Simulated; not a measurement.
# Angle-resolved view of bilayer T-PtSe2, part 3 of 3

Aim: the bands that angle-resolved photoemission would see on bilayer T-PtSe2, and the vacuum level.

From the literature, measured:
- Band energy, valence band maximum of the bilayer, energy below the Fermi level: 0.8 eV (scanning tunnelling spectroscopy; MBE-grown two layers on HOPG; 77 K; Relative to the Fermi level, which depends on substrate and doping; not an intrinsic band energy). “Precise Layer-Dependent Electronic Structure of MBE-Grown PtSe2”, 2021, arxiv:2105.03334.

DFT, PBEsol, plane-wave PAW, default files, scalar-relativistic (the session's first sound run).

So far, gap on the k-mesh (eV): step 3 (relaxing the atoms) 0.553.

## (4) Layer-resolved bands, DOS and potential (continued)

Sums over each group's atoms; left-over states aren't shared out by site. Site centres, by row:

```csv
group,element,shell,occupied states,centre of occupied part (eV),centre up to the window's top (eV)
layer 1,Se,4s,1.887,-12.76,-12.33
layer 1,Se,4p,4.27,-3.794,-2.564
layer 2,Pt,6s,0.7852,-8.471,-5.914
layer 2,Pt,5d,8.734,-4.622,-3.954
layer 3,Se,4s,1.876,-12.98,-12.47
layer 3,Se,4p,4.201,-4.437,-3.001
middle,Se,4s,1.876,-12.98,-12.47
middle,Se,4p,4.201,-4.437,-3.001
other layers,Pt,6s,0.7852,-8.471,-5.914
other layers,Pt,5d,8.734,-4.622,-3.954
other layers,Se,4s,1.887,-12.76,-12.33
other layers,Se,4p,4.27,-3.794,-2.564
```

Shapes are the site's partial DOS without matrix elements, which overweights lines from ligand s bands. Emission peaks, by row:

```csv
line,energy (eV),height (%)
Se K-beta valence,-5.379,90.8
Se K-beta valence,-2.229,100
"Se K-beta valence, E along x",-5.679,95.32
"Se K-beta valence, E along x",-2.479,91.72
"Se K-beta valence, E along y",-5.679,95.32
"Se K-beta valence, E along y",-2.479,91.72
"Se K-beta valence, E along z",-2.029,118.2
Se L3-N1,-13.73,100
Pt L-beta5,-4.279,100
```

Recipe: projected DOS times atomic cross section and asymmetry factor (unpolarised light, 60° from the beam), occupied states only, Fermi edge at 300 K, a Lorentzian width of 0.2 eV growing by 0.05 eV per eV of binding energy, and a resolution of 0.15 eV. Each atom is damped by exp[−depth/(λ cos θ)], θ = 0° from the normal, λ from the universal curve. Curves are cut 10 eV under the photon energy, above any shell that the free atom's threshold puts out of reach, or at the lower edge of the window: 11.2 eV at 21.2 eV, 17.7 eV at 40.8 eV, 17.7 eV at 1486.7 eV, 17.7 eV at 5414.7 eV and 17.7 eV at 8047.8 eV. A star in tables and legends marks shells that hold the states left over by the projection (1.0 % of the filled ones), a stand-in for orbitals that the files don't project on. Matrix elements of the solid and inelastic losses aren't modelled, nor non-dipole terms, which matter above 3 keV.

How the area divides among the shells (%):

```csv
shell,21.2 eV,40.8 eV,1486.7 eV,5414.7 eV,8047.8 eV
Se 4s,0.0,1.1,14.2,20.9,25.8
Se 4p,38.4,4.7,20.1,13.8,12.5
Pt 6s,0.1,0.0,0.7,1.6,2.2
Pt 5d,61.4,94.1,65.0,63.6,59.3
```

Cross sections used, in Mb an electron:

```csv
shell,21.2 eV,40.8 eV,1486.7 eV,5414.7 eV,8047.8 eV
Se 4s,-,0.075,0.0011,8.1e-5,3.3e-5
Se 4p,2.0,0.14,6.9e-4,2.4e-5,7.5e-6
Pt 6s,0.067,0.012,2.6e-4,2.9e-5,1.4e-5
Pt 5d,3.6,3.1,0.0022,1.1e-4,3.4e-5
```

Regions along c: top from 13.0 to 18.9 Å, middle from 9.4 to 13.0 Å.

States with weight above 0.08 nearest the zero at K of the zone, within the window kept, -7.7 to 4.6 eV (levels that the program groups as degenerate share a row):

```csv
E (eV),"weight, total","weight, top","weight, middle"
-4.51,2.00,0.77,0.55
-4.08,1.00,0.33,0.34
-3.72,1.00,0.42,0.22
-3.69,1.00,0.42,0.21
-2.75,1.00,0.25,0.51
-2.42,2.00,0.80,0.50
-1.89,2.00,0.84,0.39
0.31,2.00,0.79,0.51
1.74,2.00,0.66,0.76
4.50,1.00,0.30,0.41
```

States with weight above 0.08 nearest the zero at Γ of the zone, within the window kept, -7.7 to 4.6 eV (levels that the program groups as degenerate share a row):

```csv
E (eV),"weight, total","weight, top","weight, middle"
-2.63,1.00,0.28,0.48
-2.21,1.00,0.37,0.28
-2.08,1.00,0.41,0.20
-1.57,2.00,0.47,1.07
-1.08,2.00,0.60,0.83
-0.23,1.00,0.26,0.50
1.48,2.00,0.73,0.57
2.24,2.00,0.67,0.70
3.53,1.00,0.29,0.44
3.74,1.00,0.35,0.22
```

States with weight above 0.08 nearest the zero at M of the zone, within the window kept, -7.7 to 4.6 eV (levels that the program groups as degenerate share a row):

```csv
E (eV),"weight, total","weight, top","weight, middle"
-3.44,1.00,0.42,0.20
-3.32,1.00,0.42,0.20
-3.11,1.00,0.42,0.20
-2.90,1.00,0.44,0.14
-2.84,1.00,0.32,0.38
-1.71,1.00,0.27,0.49
0.97,1.00,0.37,0.30
1.10,1.00,0.34,0.34
1.66,1.00,0.39,0.25
2.23,1.00,0.33,0.38
```

The largest force component on a free atom is 0.125 eV/Å. The relaxation held a dispersion term that this run leaves out, so the two needn't agree; the term doesn't enter the levels.

## (5) With spin–orbit coupling

This step: DFT, PBEsol, plane-wave PAW, default files, with spin-orbit coupling.

Spin–orbit coupling splits and shifts levels of heavy atoms, so the bands are solved again with spinors.

The input, input.yaml:

```yaml
crystal:
  lattice:
    - [3.7240000002, 0.0, 0.0]
    - [-1.8620000001, 3.2250786038, 0.0]
    - [0.0, 0.0, 22.593]
  atoms:
    - { symbol: Se, position: [0.3333333333, 0.6666666667, 0.6597212416] }
    - { symbol: Pt, position: [0.0, 0.0, 0.6026506635] }
    - { symbol: Se, position: [0.6666666667, 0.3333333333, 0.5470200766] }
    - { symbol: Se, position: [0.3333333333, 0.6666666667, 0.4529799234] }
    - { symbol: Pt, position: [0.0, 0.0, 0.3973493365] }
    - { symbol: Se, position: [0.6666666667, 0.3333333333, 0.3402787584] }
kpoints:
  mp_grid: { grid: [12, 12, 1] }
  band_path:
    path:
      - [0.3333333333333, 0.3333333333333, 0.0]
      - [0.0, 0.0, 0.0]
      - [0.5, 0.0, 0.0]
      - [0.3333333333333, 0.3333333333333, 0.0]
    npoints: 20
scf:
  occupations: { method: fermi_dirac, width: 0.02 }
  n_extra_bands: 18
hamiltonian:
  xc: pbesol
  pseudopotentials: { kind: paw_fr }
output:
  forces: true
  write_potential: true
  volumetric_format: []
  fatbands: true
magnetization:
  noncollinear: true
  spin_orbit: true
```

Started as:

```sh
$ dft run input.yaml --threads 4 --pin off --max-ram 12288MiB --backend cpu --events-out ev --progress --plain --runs-dir out
```

Numbers of over 12 decimals in the logs are rounded to 6 here.

The program printed:

```text
[...]
non-collinear run that drives no moment, with spin-orbit: no starting moment large enough to seed its density (crystal.atoms[].spin), no starting occupations that ask for one, no magnetisation constraint and no magnetic field, so the semilocal B_xc is pinned to zero
Crystal: 6 atoms, lattice volume = 271.346 Å³
Basis set: ecut = 420 eV, 5355 PW (Γ), exchange–correlation on 50×50×320 points (8 copies of the dense FFT grid, shifted against one another)
Bands: 118, of which v1, the nominal top of the filled ones, is band 100 counted from 1 (99 counted from 0)
Symmetry: 12 space group operations + 12 with time reversal
[...]
k-points: 19 of 144
Projection manifold: j_resolved (fully-relativistic pseudo-atomic orbitals)
[...]
SCF iter   1: F=—  HF=-46536.933765 eV  |F-HF|=—  |Δ(HF+E_count)|=         —  Δρ=5.52e-2  dr2=8.71e0  dr2_m=0.00e0 (ungated)  ethr=3.10e-3  |M|=0.00e0 ∫|m|=0.00e0 μB  |m|>n=0.0e0 m-floor=0.0e0 τ_xc=0.0e0  β_m=0.30  ⟨swp⟩=9.6  Hψ=5519  notcnv=0  defer=60
[...]
spin=Noncollinear: Resta preconditioning applied to the charge; magnetization (m_x, m_y, m_z) channels mix plain (no charge-response kernel on spin).
SCF iter   2: F=—  HF=-46535.372456 eV  |F-HF|=—  |Δ(HF+E_count)|=    1.56e0  Δρ=2.26e-2  dr2=5.52e-1  dr2_m=0.00e0 (ungated)  ethr=3.10e-3  |M|=0.00e0 ∫|m|=0.00e0 μB  |m|>n=0.0e0 m-floor=0.0e0 τ_xc=0.0e0  β_m=0.33  ⟨swp⟩=2.5  Hψ=1721  notcnv=0  defer=190
[...]
SCF iter  10: F=-46535.247878 eV  HF=-46535.247878 eV  |F-HF|=1.62e-8  |Δ(HF+E_count)|=   2.01e-8  Δρ=1.39e-6  dr2=9.15e-9  dr2_m=0.00e0 (ungated)  ethr=1.00e-10  |M|=0.00e0 ∫|m|=0.00e0 μB  |m|>n=0.0e0 m-floor=0.0e0 τ_xc=0.0e0  ⟨swp⟩=21.8  Hψ=10241  notcnv=0
SCF 1 converged in 10 iterations: F = -46535.247878 eV  dr2 = 9.15e-9
[...]
SCF converged after 10 iterations
Magnetization: |M| = 0.0000 μB,  M = (+0.0000, +0.0000, +0.0000) μB
Absolute magnetization: 0.0000 μB (∫|m|)
  site 0: m = (+0.0000, +0.0000, +0.0000) μB, |m| = 0.0000 μB  (R = 1.03 Å)
  site 1: m = (+0.0000, +0.0000, +0.0000) μB, |m| = 0.0000 μB  (R = 1.03 Å)
  site 2: m = (+0.0000, +0.0000, +0.0000) μB, |m| = 0.0000 μB  (R = 1.03 Å)
  site 3: m = (+0.0000, +0.0000, +0.0000) μB, |m| = 0.0000 μB  (R = 1.03 Å)
  site 4: m = (+0.0000, +0.0000, +0.0000) μB, |m| = 0.0000 μB  (R = 1.03 Å)
  site 5: m = (+0.0000, +0.0000, +0.0000) μB, |m| = 0.0000 μB  (R = 1.03 Å)
Free energy (F): -46535.247878 eV
[...]
Internal energy: -46535.247564 eV  (E = F + TS)
E sigma→0 (E₀):  -46535.247721 eV
Entropy (-TS):   -0.000314 eV (-0.052 meV/atom)
Fermi energy:    3.410702 eV
[...]
--- Forces (eV/Å), atoms counted from 1 ---
  atom   1  Se    -0.00000000     0.00000000     0.11533123
  atom   2  Pt    -0.00000000    -0.00000000     0.14303470
  atom   3  Se     0.00000000     0.00000000     0.08130729
  atom   4  Se    -0.00000000     0.00000000    -0.08130729
  atom   5  Pt     0.00000000     0.00000000    -0.14303470
  atom   6  Se     0.00000000    -0.00000000    -0.11533123
  max |Σ_I F_I| component: 3.85e-34 eV/Å
--- Band table (eV; the first three rows and the last of 19) ---
  k-point 0: bands = [... 96 lower, 2.4562, 2.4562, 3.1164, 3.1164, 4.7586, 4.7586, 4.8316, 4.8316, ... 14 higher]
  k-point 1: bands = [... 96 lower, 2.3806, 2.3806, 3.3315, 3.3315, 4.4011, 4.4011, 4.6576, 4.6576, ... 14 higher]
  k-point 2: bands = [... 96 lower, 2.2337, 2.2337, 2.8464, 2.8464, 4.1088, 4.1088, 4.3993, 4.3993, ... 14 higher]
  k-point 18: bands = [... 96 lower, 1.3533, 1.3533, 1.5042, 1.5042, 3.6057, 3.6057, 3.6821, 3.6821, ... 14 higher]
```

Wall time 4.5 min (4 threads of Intel Xeon at 2.50GHz (Skylake/Cascade Lake), shared host); peak memory 2.9 GiB.

This step gave:

* free energy: -46535.2479 eV
* energy at zero smearing: -46535.2477 eV
* Fermi energy: 3.411 eV
* gap on the k-mesh: 0.1586 eV
* gap on the path: 0.1345 eV
* least direct gap on the path: 0.6884 eV
* valence top on path: 0.008 eV
* ionisation potential, upper face: 4.690 eV
* upper vacuum level less the lowest empty level (Kohn–Sham affinity): 4.556 eV
* ionisation potential, lower face: 4.690 eV

The electronic bands at the labelled points (eV, zero at the valence-band maximum; v1 is the highest filled band, c1 the lowest empty one):

```csv
point,v4,v3,v2,v1,c1,c2,c3,c4
K,-1.98,-1.98,-1.83,-1.83,0.27,0.27,0.35,0.35
halfway,-1.37,-1.37,-0.86,-0.86,0.41,0.41,0.83,0.83
Γ,-0.88,-0.88,-0.21,-0.21,1.43,1.43,1.50,1.50
halfway,-1.29,-1.29,-0.76,-0.76,0.16,0.16,0.97,0.97
M,-2.74,-2.74,-1.70,-1.70,0.98,0.98,1.08,1.08
halfway,-2.04,-2.04,-1.66,-1.66,0.64,0.64,0.89,0.89
K,-1.98,-1.98,-1.83,-1.83,0.27,0.27,0.35,0.35
```

Side by side:

```csv
quantity,this run,base run,difference
"ionisation potential, upper face (eV)",4.6904,4.7171,-0.0267
upper vacuum level less the lowest empty level (Kohn–Sham affinity) (eV),4.5564,4.574,-0.0176
gap on the k-mesh (eV),0.15862,0.14302,0.0156
```

The path shows an indirect gap of 0.13 eV (valence top between K and Γ, conduction bottom between Γ and M). The least direct gap is 0.69 eV.

## (6) Results

| Item | Value |
| --- | --- |
| ionisation potential | 4.72 eV |
| electron affinity (Kohn–Sham) | 4.57 eV |

What this shows: The valence top of bilayer T-PtSe2 lies 4.72 eV below the vacuum and the lowest empty level 4.57 eV without spin–orbit coupling (4.69 and 4.56 eV with it). The gap on the path is indirect, from a point between K and Γ to a point between Γ and M; with spin–orbit coupling it is indirect, from a point between K and Γ to a point between Γ and M, 0.13 eV. At 21.2 eV the valence spectrum has its highest listed peaks within 10.8 eV at 2.0 eV (Se 4p), 2.5 eV (Pt 5d), 3.4 eV (Pt 5d), 4.5 eV (Pt 5d) and 6.0 eV (Pt 5d). At 1486.7 eV the valence spectrum has its highest listed peaks within 13 eV at 2.1 eV (Pt 5d), 2.6 eV (Pt 5d), 3.4 eV (Pt 5d), 4.5 eV (Pt 5d) and 6.0 eV (Pt 5d). The shell named is the one with most of the intensity, cross sections included, not always the one with most states there. In the main run, from 1486.7 eV towards hard X-rays the Se 4s share grows by 12 points, as its cross section falls more slowly with photon energy than those of the shells it gains on. With spin-orbit coupling on, the ionisation potential moves from 4.72 to 4.69 eV. No difference from the measured values is worked out, since they weren't matched one to one with these outputs. The in-plane lattice is the parent's, not this functional's own, and band edges are sensitive to such strain. Where the k-mesh misses a band edge that the path finds, ionisation potential and affinity are moved to the path's edges (step: soc). The affinity uses the Kohn–Sham gap, which is too small, so the true affinity is lower and the true ionisation potential usually higher.

[Logs are printed without paths, hosts, clocks, repeated set-up lines and the standing remarks that a program may print on its own settings, such as how far it seeks lower states.]

[Hosts, paths, dates, database ids (printed as entryN), source tags and the programs' standing remarks are cut or masked in the printed files.]

[Maps of the electrostatic potential energy from the program leave out the sawtooth potential of an applied field or a dipole correction, so their vacuum need not be flat; work functions include it.]
